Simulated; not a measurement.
## The antisite Zn_S in ZnS (F-43m) at charge −2

How does the lattice of ZnS (F-43m) respond to Zn_S at charge −2, and which states lie at the filling edge? The model is a cell of 54 host atoms with 1 S taken out and 1 Zn put in.

Calculated with an electronic-structure code; plane-wave PAW DFT, r2SCAN; relaxation and single points of a defect supercell at fixed charge in a uniform background.

## (1) Starting point

The cell holds 54 atoms: 28 Zn and 26 S. Its edges and angles: a = 11.435 Å, b = 11.435 Å, c = 11.435 Å, α = 60.0°, β = 60.0°, γ = 60.0°. It derives from ZnS (space group F-43m). Nearest the centre at fractional (0.250, 0.583, 0.583): Zn10 at 0.00 Å, Zn35 at 2.33 Å, Zn17 at 2.33 Å, Zn29 at 2.33 Å, Zn33 at 2.33 Å, S16 at 3.81 Å, S12 at 3.81 Å, S52 at 3.81 Å. The cell carries charge −2.

Screening for the image-charge correction: ε∞ = 6.09, ε0 = 9.21, computed on the host (DFPT, PBEsol, on the r2SCAN cell), and a cell off the functional's own equilibrium shifts the ionic part.

The cell's shortest repeat is 11.4 Å.

## (2) Relaxation, r2SCAN

Random displacements of about 0.05 Å break the site symmetry at the start, so that the relaxation can reach a distorted minimum if there is one. Forces are taken at one point at (¼, ¼, ¼). The cell holds 2 electrons more than the neutral one, with a uniform background that keeps it neutral on the whole.

Contents of qm2.relax/input.yaml:

```yaml
crystal:
  lattice:
    - [0.0, 8.08548368, 8.08548368]
    - [8.08548368, 0.0, 8.08548368]
    - [8.08548368, 8.08548368, 0.0]
  atoms:
    - { symbol: Zn, position: [0.0, 0.0, 0.0] }
    - { symbol: S, position: [0.25, 0.25, 0.25] }
    - { symbol: Zn, position: [0.0, 0.0, 0.33333333] }
    - { symbol: S, position: [0.25, 0.25, 0.58333333] }
    - { symbol: Zn, position: [0.0, 0.0, 0.66666667] }
    - { symbol: S, position: [0.25, 0.25, 0.91666667] }
    - { symbol: Zn, position: [0.0, 0.33333333, 0.0] }
    - { symbol: S, position: [0.25, 0.58333333, 0.25] }
    - { symbol: Zn, position: [0.0, 0.33333333, 0.33333333] }
    - { symbol: Zn, position: [0.25, 0.58333333, 0.58333333] }
    - { symbol: Zn, position: [0.0, 0.33333333, 0.66666667] }
    - { symbol: S, position: [0.25, 0.58333333, 0.91666667] }
    - { symbol: Zn, position: [0.0, 0.66666667, 0.0] }
    - { symbol: S, position: [0.25, 0.91666667, 0.25] }
    - { symbol: Zn, position: [0.0, 0.66666667, 0.33333333] }
    - { symbol: S, position: [0.25, 0.91666667, 0.58333333] }
    - { symbol: Zn, position: [0.0, 0.66666667, 0.66666667] }
    - { symbol: S, position: [0.25, 0.91666667, 0.91666667] }
    - { symbol: Zn, position: [0.33333333, 0.0, 0.0] }
    - { symbol: S, position: [0.58333333, 0.25, 0.25] }
    - { symbol: Zn, position: [0.33333333, 0.0, 0.33333333] }
    - { symbol: S, position: [0.58333333, 0.25, 0.58333333] }
    - { symbol: Zn, position: [0.33333333, 0.0, 0.66666667] }
    - { symbol: S, position: [0.58333333, 0.25, 0.91666667] }
    - { symbol: Zn, position: [0.33333333, 0.33333333, 0.0] }
    - { symbol: S, position: [0.58333333, 0.58333333, 0.25] }
    - { symbol: Zn, position: [0.33333333, 0.33333333, 0.33333333] }
    - { symbol: S, position: [0.58333333, 0.58333333, 0.58333333] }
    - { symbol: Zn, position: [0.33333333, 0.33333333, 0.66666667] }
    - { symbol: S, position: [0.58333333, 0.58333333, 0.91666667] }
    - { symbol: Zn, position: [0.33333333, 0.66666667, 0.0] }
    - { symbol: S, position: [0.58333333, 0.91666667, 0.25] }
    - { symbol: Zn, position: [0.33333333, 0.66666667, 0.33333333] }
    - { symbol: S, position: [0.58333333, 0.91666667, 0.58333333] }
    - { symbol: Zn, position: [0.33333333, 0.66666667, 0.66666667] }
    - { symbol: S, position: [0.58333333, 0.91666667, 0.91666667] }
    - { symbol: Zn, position: [0.66666667, 0.0, 0.0] }
    - { symbol: S, position: [0.91666667, 0.25, 0.25] }
    - { symbol: Zn, position: [0.66666667, 0.0, 0.33333333] }
    - { symbol: S, position: [0.91666667, 0.25, 0.58333333] }
    - { symbol: Zn, position: [0.66666667, 0.0, 0.66666667] }
    - { symbol: S, position: [0.91666667, 0.25, 0.91666667] }
    - { symbol: Zn, position: [0.66666667, 0.33333333, 0.0] }
    - { symbol: S, position: [0.91666667, 0.58333333, 0.25] }
    - { symbol: Zn, position: [0.66666667, 0.33333333, 0.33333333] }
    - { symbol: S, position: [0.91666667, 0.58333333, 0.58333333] }
    - { symbol: Zn, position: [0.66666667, 0.33333333, 0.66666667] }
    - { symbol: S, position: [0.91666667, 0.58333333, 0.91666667] }
    - { symbol: Zn, position: [0.66666667, 0.66666667, 0.0] }
    - { symbol: S, position: [0.91666667, 0.91666667, 0.25] }
    - { symbol: Zn, position: [0.66666667, 0.66666667, 0.33333333] }
    - { symbol: S, position: [0.91666667, 0.91666667, 0.58333333] }
    - { symbol: Zn, position: [0.66666667, 0.66666667, 0.66666667] }
    - { symbol: S, position: [0.91666667, 0.91666667, 0.91666667] }
  host:
    repeats: [3, 3, 3]
    atoms:
      - { symbol: Zn, position: [0.0, 0.0, 0.0] }
      - { symbol: S, position: [0.75, 0.75, 0.75] }
total_charge: -2
basis:
  ecutwfc: 500
  xc_grid: 2
hamiltonian:
  xc: r2scan
  pseudopotentials: { kind: paw, paw: { folder: soft_1 } }
kpoints:
  mp_grid: { grid: [1, 1, 1], shift: [0.25, 0.25, 0.25] }
scf:
  occupations: { method: fixed }
  max_iter: 80
output:
  forces: true
  charged_corrections:
    epsilon: 6.09
    static_epsilon: 9.21
    defect_position: [0.25, 0.583333, 0.583333]
relax:
  f_tol: 0.02
  max_steps: 80
  random_displacement: { amplitude: 0.05, seed: 5133 }
checkpoint:
  write: "../qm2.relax.run"
  compress: false
  write_wavefunctions: true
  write_every: 100000
```

Command:

```sh
dft run input.yaml --threads 4 --pin off --max-ram 15073MiB --backend cpu --events-out ev --progress --plain --runs-dir out
```

Numbers of over 12 decimals in the logs are rounded to 6 here.

Output:

```text
[... repeated set-up lines and file paths are left out, and long positions are rounded to six places ...]
Engine: dft, aarch64-unknown-linux-gnu
Pseudopotentials: kind: paw
Pseudopotential: Zn, paw, valence charge 12, recommended cutoff 500 eV (meta_gga), soft_1/Zn.paw
Pseudopotential: S, paw, valence charge 6, recommended cutoff 500 eV (meta_gga), soft_1/S.paw
Functional definition: r2SCAN
  parameter k0 = 0.174
  parameter k1 = 0.065
  parameter a1 = 4.9479
  exchange = r2scan_x(k0 = k0, k1 = k1, a1 = a1)
  correlation = r2scan_c
Crystal: 54 atoms, lattice volume = 1057.178 Å³
Basis set: ecut = 500 eV, 26813 PW (Γ), exchange–correlation on 180×180×180 points (8 copies of the dense FFT grid, shifted against one another)
Bands: 301, of which v1, the nominal top of the filled ones, is band 247 counted from 1 (246 counted from 0)
Symmetry: 1 space group operations
k-points: 1
Non-local potential: Zn, projectors of the file, l = 0: 2, l = 1: 2, l = 2: 3, l = 3: 1
Non-local potential: S, projectors of the file, l = 0: 2, l = 1: 2, l = 2: 1
PAW form: soft (Blöchl's): semilocal exchange-correlation on the pseudo side does not see the compensation charge
PAW frozen core: Zn, regenerated for the run's functional (the file was generated under x = pbe(κ = 0.804, μ = 0.219515), c = pbe(β = 0.066725))
PAW frozen core: S, regenerated for the run's functional (the file was generated under x = pbe(κ = 0.804, μ = 0.219515), c = pbe(β = 0.066725))
PAW one-centre angular grid: Zn, 590 points (default); XC on 160 Gauss nodes
PAW one-centre angular grid: S, 302 points (default); XC on 160 Gauss nodes
Initial density: superposition of atomic densities (chi_scale 0.1, normalization cell, long waves kept (reshape's long-wave potential 0.30 eV rms))
Initial wavefunctions: pseudopotential atomic-orbital guess
Functional: x = r2scan, c = r2scan; τ floored in thin density (d = 2e-4 eV/Å³)
SCF iter   1: F=—  HF=-116700.507629 eV  |F-HF|=—  |Δ(HF+E_count)|=         —  Δρ=3.94e-2  dr2=2.57e1  dr2_τ=4.62e-1  ethr=3.10e-3  ⟨swp⟩=5.0  Hψ=1101  notcnv=0  defer=52
preconditioner: auto → Resta (q_TF=auto, 2.403 Å⁻¹)  ε∞=5.8  [insulator: Δε(μ)=0.036 eV  Ē_g=11.577 eV  n_scr=258 (ndim 8)  ℏωp=25.4 eV  f_vac=0.000  ε∞_Penn≈5.8]
SCF iter   2: F=—  HF=-116698.320084 eV  |F-HF|=—  |Δ(HF+E_count)|=    2.19e0  Δρ=2.09e-2  dr2=8.76e0  dr2_τ=5.73e-2  ethr=3.10e-3  ⟨swp⟩=3.0  Hψ=417  notcnv=0  defer=52
SCF iter   3: F=—  HF=-116698.292324 eV  |F-HF|=—  |Δ(HF+E_count)|=   2.78e-2  Δρ=1.58e-2  dr2=4.15e0  dr2_τ=8.68e-2  ethr=1.77e-3  ⟨swp⟩=3.0  Hψ=555  notcnv=0  defer=52
SCF iter   4: F=—  HF=-116697.726349 eV  |F-HF|=—  |Δ(HF+E_count)|=   5.66e-1  Δρ=7.51e-3  dr2=1.60e0  dr2_τ=1.11e-2  ethr=8.40e-4  ⟨swp⟩=3.0  Hψ=439  notcnv=0  defer=52
SCF iter   5: F=—  HF=-116697.661984 eV  |F-HF|=—  |Δ(HF+E_count)|=   6.44e-2  Δρ=6.22e-3  dr2=1.00e0  dr2_τ=9.19e-3  ethr=3.23e-4  ⟨swp⟩=3.0  Hψ=359  notcnv=0  defer=52
SCF iter   6: F=—  HF=-116697.680186 eV  |F-HF|=—  |Δ(HF+E_count)|=   1.82e-2  Δρ=6.59e-3  dr2=1.30e0  dr2_τ=1.23e-2  ethr=2.03e-4  ⟨swp⟩=3.0  Hψ=429  notcnv=0  defer=52
SCF iter   7: F=—  HF=-116697.608943 eV  |F-HF|=—  |Δ(HF+E_count)|=   7.12e-2  Δρ=5.53e-3  dr2=9.43e-1  dr2_τ=2.23e-3  ethr=2.03e-4  ⟨swp⟩=2.0  Hψ=254  notcnv=0  defer=51
SCF iter   8: F=—  HF=-116697.697804 eV  |F-HF|=—  |Δ(HF+E_count)|=   8.89e-2  Δρ=6.23e-3  dr2=1.15e0  dr2_τ=8.96e-3  ethr=1.91e-4  ⟨swp⟩=3.0  Hψ=256  notcnv=0  defer=52
SCF iter   9: F=—  HF=-116697.663193 eV  |F-HF|=—  |Δ(HF+E_count)|=   3.46e-2  Δρ=5.65e-3  dr2=9.82e-1  dr2_τ=1.71e-3  ethr=1.91e-4  ⟨swp⟩=2.0  Hψ=252  notcnv=0  defer=51
SCF iter  10: F=—  HF=-116697.605007 eV  |F-HF|=—  |Δ(HF+E_count)|=   5.82e-2  Δρ=4.66e-3  dr2=6.60e-1  dr2_τ=2.96e-3  ethr=1.91e-4  ⟨swp⟩=2.0  Hψ=253  notcnv=0  defer=50
SCF iter  11: F=—  HF=-116697.599304 eV  |F-HF|=—  |Δ(HF+E_count)|=   5.70e-3  Δρ=5.05e-3  dr2=7.88e-1  dr2_τ=5.79e-3  ethr=1.34e-4  ⟨swp⟩=1.0  Hψ=330  notcnv=0  defer=50
SCF iter  12: F=—  HF=-116697.590700 eV  |F-HF|=—  |Δ(HF+E_count)|=   8.60e-3  Δρ=2.82e-3  dr2=2.44e-1  dr2_τ=2.65e-4  ethr=1.34e-4  ⟨swp⟩=2.0  Hψ=252  notcnv=0  defer=50
SCF iter  13: F=—  HF=-116697.594626 eV  |F-HF|=—  |Δ(HF+E_count)|=   3.93e-3  Δρ=4.02e-3  dr2=4.95e-1  dr2_τ=3.83e-3  ethr=4.93e-5  ⟨swp⟩=2.0  Hψ=252  notcnv=0  defer=50
SCF iter  14: F=—  HF=-116697.600390 eV  |F-HF|=—  |Δ(HF+E_count)|=   5.76e-3  Δρ=4.54e-3  dr2=6.44e-1  dr2_τ=3.60e-3  ethr=4.93e-5  ⟨swp⟩=2.0  Hψ=252  notcnv=0  defer=50
SCF iter  15: F=—  HF=-116697.593924 eV  |F-HF|=—  |Δ(HF+E_count)|=   6.47e-3  Δρ=3.89e-3  dr2=4.62e-1  dr2_τ=2.10e-3  ethr=4.93e-5  ⟨swp⟩=2.0  Hψ=252  notcnv=0  defer=50
SCF iter  16: F=—  HF=-116697.599458 eV  |F-HF|=—  |Δ(HF+E_count)|=   5.53e-3  Δρ=5.08e-3  dr2=8.03e-1  dr2_τ=5.18e-3  ethr=4.93e-5  ⟨swp⟩=1.0  Hψ=251  notcnv=0  defer=50
SCF iter  17: F=—  HF=-116697.595229 eV  |F-HF|=—  |Δ(HF+E_count)|=   4.23e-3  Δρ=4.83e-3  dr2=7.22e-1  dr2_τ=1.41e-3  ethr=4.93e-5  ⟨swp⟩=2.0  Hψ=252  notcnv=0  defer=50
SCF iter  18: F=—  HF=-116697.591476 eV  |F-HF|=—  |Δ(HF+E_count)|=   3.75e-3  Δρ=1.78e-3  dr2=9.65e-2  dr2_τ=9.12e-4  ethr=4.93e-5  ⟨swp⟩=1.0  Hψ=251  notcnv=0  defer=50
SCF iter  19: F=—  HF=-116697.591871 eV  |F-HF|=—  |Δ(HF+E_count)|=   3.95e-4  Δρ=1.15e-3  dr2=4.07e-2  dr2_τ=2.53e-4  ethr=1.95e-5  ⟨swp⟩=2.0  Hψ=252  notcnv=0  defer=50
SCF iter  20: F=—  HF=-116697.591862 eV  |F-HF|=—  |Δ(HF+E_count)|=   8.74e-6  Δρ=5.91e-4  dr2=1.07e-2  dr2_τ=1.11e-4  ethr=8.24e-6  ⟨swp⟩=1.0  Hψ=251  notcnv=0  defer=50
SCF iter  21: F=—  HF=-116697.591912 eV  |F-HF|=—  |Δ(HF+E_count)|=   5.01e-5  Δρ=8.25e-4  dr2=2.08e-2  dr2_τ=1.10e-4  ethr=2.17e-6  ⟨swp⟩=1.0  Hψ=251  notcnv=0  defer=50
SCF iter  22: F=—  HF=-116697.591872 eV  |F-HF|=—  |Δ(HF+E_count)|=   3.97e-5  Δρ=1.66e-4  dr2=8.20e-4  dr2_τ=4.61e-6  ethr=2.17e-6  ⟨swp⟩=1.0  Hψ=251  notcnv=0  defer=50
SCF iter  23: F=—  HF=-116697.592471 eV  |F-HF|=—  |Δ(HF+E_count)|=   5.98e-4  Δρ=3.41e-4  dr2=3.56e-3  dr2_τ=2.18e-5  ethr=1.66e-7  ⟨swp⟩=2.0  Hψ=252  notcnv=0  defer=50
SCF iter  24: F=—  HF=-116697.592473 eV  |F-HF|=—  |Δ(HF+E_count)|=   2.58e-6  Δρ=3.57e-4  dr2=3.99e-3  dr2_τ=2.63e-5  ethr=1.66e-7  ⟨swp⟩=1.0  Hψ=251  notcnv=0  defer=50
SCF iter  25: F=—  HF=-116697.592462 eV  |F-HF|=—  |Δ(HF+E_count)|=   1.15e-5  Δρ=2.23e-4  dr2=1.54e-3  dr2_τ=2.26e-6  ethr=1.66e-7  ⟨swp⟩=1.0  Hψ=251  notcnv=0  defer=50
SCF iter  26: F=—  HF=-116697.592464 eV  |F-HF|=—  |Δ(HF+E_count)|=   2.09e-6  Δρ=6.52e-5  dr2=1.29e-4  dr2_τ=1.81e-6  ethr=1.66e-7  ⟨swp⟩=1.0  Hψ=251  notcnv=0  defer=50
[...]
relax step  16: F+E_penalty+E_count = -116699.32819802 eV  Δ(F+E_penalty+E_count) = +4.596e-2 eV  max|allowed force component| = 3.169e-1 eV/Å  Δτ_max = 0.1719 Å  (7 SCF iters, dr2 threshold 8.62e-6 eV, rejected (line search))
relax step  17: F+E_penalty+E_count = -116699.37950818 eV  Δ(F+E_penalty+E_count) = -5.346e-3 eV  max|allowed force component| = 5.595e-2 eV/Å  Δτ_max = 0.0521 Å  (9 SCF iters, accepted)
relax step  18: F+E_penalty+E_count = -116699.37485608 eV  Δ(F+E_penalty+E_count) = +4.652e-3 eV  max|allowed force component| = 1.479e-1 eV/Å  Δτ_max = 0.1000 Å  (8 SCF iters, dr2 threshold 1.13e-6 eV, rejected (line search))
relax step  19: F+E_penalty+E_count = -116699.38129218 eV  Δ(F+E_penalty+E_count) = -1.784e-3 eV  max|allowed force component| = 2.015e-2 eV/Å  Δτ_max = 0.0359 Å  (9 SCF iters, accepted)
relax step  20: F+E_penalty+E_count = -116699.37576043 eV  Δ(F+E_penalty+E_count) = +5.532e-3 eV  max|allowed force component| = 8.293e-2 eV/Å  Δτ_max = 0.0500 Å  (9 SCF iters, rejected (line search))
SCF iter   1: F=—  HF=-116699.307236 eV  |F-HF|=—  |Δ(HF+E_count)|=         —  Δρ=1.42e-3  dr2=1.87e-2  dr2_τ=8.04e-2  ethr=4.36e-5  ⟨swp⟩=6.0  Hψ=801  notcnv=0  defer=52
SCF iter   2: F=—  HF=-116699.379434 eV  |F-HF|=—  |Δ(HF+E_count)|=   7.22e-2  Δρ=7.91e-4  dr2=3.18e-3  dr2_τ=1.46e-4  ethr=3.79e-6  ⟨swp⟩=4.0  Hψ=644  notcnv=0  defer=52
SCF iter   3: F=—  HF=-116699.380675 eV  |F-HF|=—  |Δ(HF+E_count)|=   1.24e-3  Δρ=4.02e-4  dr2=1.03e-3  dr2_τ=1.75e-5  ethr=6.43e-7  ⟨swp⟩=2.0  Hψ=475  notcnv=0  defer=52
SCF iter   4: F=—  HF=-116699.381270 eV  |F-HF|=—  |Δ(HF+E_count)|=   5.96e-4  Δρ=2.31e-4  dr2=3.02e-4  dr2_τ=3.24e-6  ethr=2.08e-7  ⟨swp⟩=2.0  Hψ=482  notcnv=0  defer=52
SCF iter   5: F=—  HF=-116699.381134 eV  |F-HF|=—  |Δ(HF+E_count)|=   1.36e-4  Δρ=4.53e-5  dr2=2.28e-5  dr2_τ=3.01e-7  ethr=6.11e-8  ⟨swp⟩=2.0  Hψ=460  notcnv=0  defer=50
SCF iter   6: F=—  HF=-116699.381785 eV  |F-HF|=—  |Δ(HF+E_count)|=   6.50e-4  Δρ=1.35e-5  dr2=1.71e-6  dr2_τ=3.73e-8  ethr=4.61e-9  ⟨swp⟩=2.0  Hψ=482  notcnv=0  defer=50
SCF iter   7: F=—  HF=-116699.381786 eV  |F-HF|=—  |Δ(HF+E_count)|=   6.85e-7  Δρ=1.26e-5  dr2=9.66e-7  dr2_τ=6.91e-9  ethr=3.46e-10  ⟨swp⟩=2.0  Hψ=473  notcnv=0  defer=50
SCF iter   8: F=—  HF=-116699.381785 eV  |F-HF|=—  |Δ(HF+E_count)|=   3.21e-7  Δρ=3.31e-6  dr2=1.01e-7  dr2_τ=2.37e-9  ethr=1.96e-10  ⟨swp⟩=2.0  Hψ=412  notcnv=0  defer=50
SCF iter   9: F=-116699.381785 eV  HF=-116699.381785 eV  |F-HF|=5.24e-10  |Δ(HF+E_count)|=   7.31e-9  Δρ=9.42e-7  dr2=1.12e-8  dr2_τ=1.04e-10  ethr=2.02e-11  ⟨swp⟩=5.0  Hψ=1042  notcnv=0
SCF 21 converged in 9 iterations: F = -116699.381785 eV  dr2 = 1.12e-8
relax step  21: F+E_penalty+E_count = -116699.38178527 eV  Δ(F+E_penalty+E_count) = -4.931e-4 eV  max|allowed force component| = 1.367e-2 eV/Å  Δτ_max = 0.0130 Å  (9 SCF iters, accepted)
NSCF: frozen V_eff on 1 k-points
the band table was solved once a step of the walk had ended and its energy, with any forces and stress, was formed, with the checks that follow a solve (1278 applications of the Hamiltonian). They found nothing against the state; [...]
iter 1 solved again at ethr=2.27e-12 eV; its pass at ethr=3.10e-3 eV (dr2=1.12e-8 eV) is discarded
SCF iter   1: F=—  HF=-116699.381785 eV  |F-HF|=—  |Δ(HF+E_count)|=         —  Δρ=9.43e-7  dr2=1.12e-8  dr2_τ=1.04e-10  ethr=2.27e-12  ⟨swp⟩=2.0  Hψ=1079  notcnv=0
SCF iter   2: F=-116699.381785 eV  HF=-116699.381785 eV  |F-HF|=6.55e-10  |Δ(HF+E_count)|=   1.75e-9  Δρ=5.45e-7  dr2=4.74e-9  dr2_τ=3.19e-11  ethr=2.27e-12  ⟨swp⟩=3.0  Hψ=713  notcnv=0
SCF 22 converged in 2 iterations: F = -116699.381785 eV  dr2 = 4.74e-9
NSCF: frozen V_eff on 1 k-points
the band table was solved once a step of the walk had ended and its energy, with any forces and stress, was formed, with the checks that follow a solve (915 applications of the Hamiltonian). They found nothing against the state; [...]
SCF converged after 2 iterations
Free energy (F): -116699.381785 eV
Harris-Foulkes:  -116699.381785 eV  (|F-HF|=6.55e-10)
Internal energy: -116699.381785 eV  (E = F + TS)
E sigma→0 (E₀):  -116699.381785 eV
Fermi energy:    8.008019 eV
--- Per-component energies (eV) ---
  E_band       = -5.828438
  E_kinetic    = 6883.464261
  E_local      = -63754.689593  (includes V_loc(G=0)·N_el)
  E_nonlocal   = 24030.368592
  E_hartree    = 24455.972449
  E_xc         = -4164.050680
  E_vxc        = -3786.701653  (∫ρ·V_xc dr)
  E_paw        = -69696.994394  (= ΣΔE_a)
  E_vpaw       = -12475.209000  (= ΣTr[D̂ρ^β])
  E_aug_tail   = 0.002013  (compensation charges beyond the density's cutoff)
  E_vtau       = 184.990284  (kinetic-family band-sum trace: ∫τ·v_τ [+ j·A + Jᵃ·Aᵃ] dr)
  E_ewald      = -34445.487225
  E_core_change = -7.967207  (= ΣΔE_core)
  E_smearing   = -0.000000  (= −TS)
  E_closure    = 0.000000  (closes the sum)
  E_deformation_potential = -23.837727  (in the stress; not in F)
  Σ components = -116699.381785   (vs F -116699.381785, Δ=0.00e0)
--- Forces (eV/Å), atoms counted from 1 ---
  atom   1  Zn    -0.00074626    -0.00222553    -0.00052948
  atom   2  S     -0.00336526    -0.00418200     0.00219439
  [... 7 atoms left out ...]
  atom  10  Zn     0.01368686     0.00673543    -0.00762199
  [... 1 atom left out ...]
  atom  12  S     -0.00271688    -0.00192356    -0.00297316
  [... 3 atoms left out ...]
  atom  16  S      0.00234965     0.00431426     0.00216068
  atom  17  Zn    -0.00592041    -0.00022622    -0.00332726
  [... 10 atoms left out ...]
  atom  28  S     -0.00114739    -0.00131691     0.00154080
  atom  29  Zn     0.00030918     0.00007607    -0.00678245
  [... 3 atoms left out ...]
  atom  33  Zn    -0.01282884    -0.00766553     0.00712889
  [... 1 atom left out ...]
  atom  35  Zn     0.00082995    -0.00111341     0.00091677
  [... 12 atoms left out ...]
  atom  48  S      0.00109226    -0.00209328    -0.00076819
  [... 3 atoms left out ...]
  atom  52  S      0.00943248    -0.00404872    -0.00003409
  [... 2 atoms left out ...]
  max |Σ_I F_I| component: 8.09e-4 eV/Å
--- Charged-cell corrections in eV (Makov–Payne, q = -2.000 e, ε = 9.210) ---
  F (periodic)     = -116699.381785  (uncorrected; the corrections below are reported, never added to it)
  E_corr1          = +0.886569  (monopole, q²α_M/2εL)
  F Makov-Payne    = -116698.495216  (F + E_corr1; no measured alignment; for a localised charge, not one spread in a band: unchecked)
  no potential alignment in this run, which stands beside a crystal: run the host's input off dft write-host-input, and read the two finished runs by dft place-levels (neither reads a slab, a wire or a sheet, whose cell leaves a vacuum)
--- Band table (eV) ---
  k-point 0: bands = ["-8.1085", "-7.7205", "-7.5525", "-7.5363", [... 293 left out ...] "12.7916", "12.8435", "12.8894", "12.9412"]
--- Relaxed structure (21 steps of the walk, 17 accepted, 0 SCFs on fresh bases) ---
  F+E_penalty+E_count = -116699.38178527 eV   max|allowed force component| = 1.367e-2 eV/Å
  atoms:
    - { symbol: Zn, position: [-0.002047, 0.002193, -0.001159] }
    - { symbol: S, position: [0.252740, 0.244772, 0.242634] }
    [... 7 atoms left out ...]
    - { symbol: Zn, position: [0.230505, 0.591797, 0.616008] }
    [... 1 atom left out ...]
    - { symbol: S, position: [0.247630, 0.587781, 0.929754] }
    [... 3 atoms left out ...]
    - { symbol: S, position: [0.253767, 0.912305, 0.584504] }
    - { symbol: Zn, position: [-0.003940, 0.675430, 0.651226] }
    [... 10 atoms left out ...]
    - { symbol: S, position: [0.597529, 0.582013, 0.584092] }
    - { symbol: Zn, position: [0.360156, 0.350492, 0.612942] }
    [... 3 atoms left out ...]
    - { symbol: Zn, position: [0.349861, 0.557509, 0.390491] }
    [... 1 atom left out ...]
    - { symbol: Zn, position: [0.348679, 0.649682, 0.675853] }
    [... 12 atoms left out ...]
    - { symbol: S, position: [0.903734, 0.592081, 0.918894] }
    [... 3 atoms left out ...]
    - { symbol: S, position: [0.908096, 0.928509, 0.578176] }
    [... 2 atoms left out ...]
```

Wall time 10 min (4 threads of Arm Neoverse V2, shared host); peak memory 2.9 GiB; 37 min of CPU time.

(Continued in part 2 of 2.)

[Logs are printed without paths, hosts, clocks, repeated set-up lines and the standing remarks that a program may print on its own settings, such as how far it seeks lower states.]

[Hosts, paths, dates, database ids (printed as entryN), source tags and the programs' standing remarks are cut or masked in the printed files.]

[A defect's name tells the site on which it was built; relaxed atoms can leave that site.]

[For some hosts the program warned that the k-mesh of the response run may be too coarse for force constants and the static dielectric constant; such warnings are not shown here.]
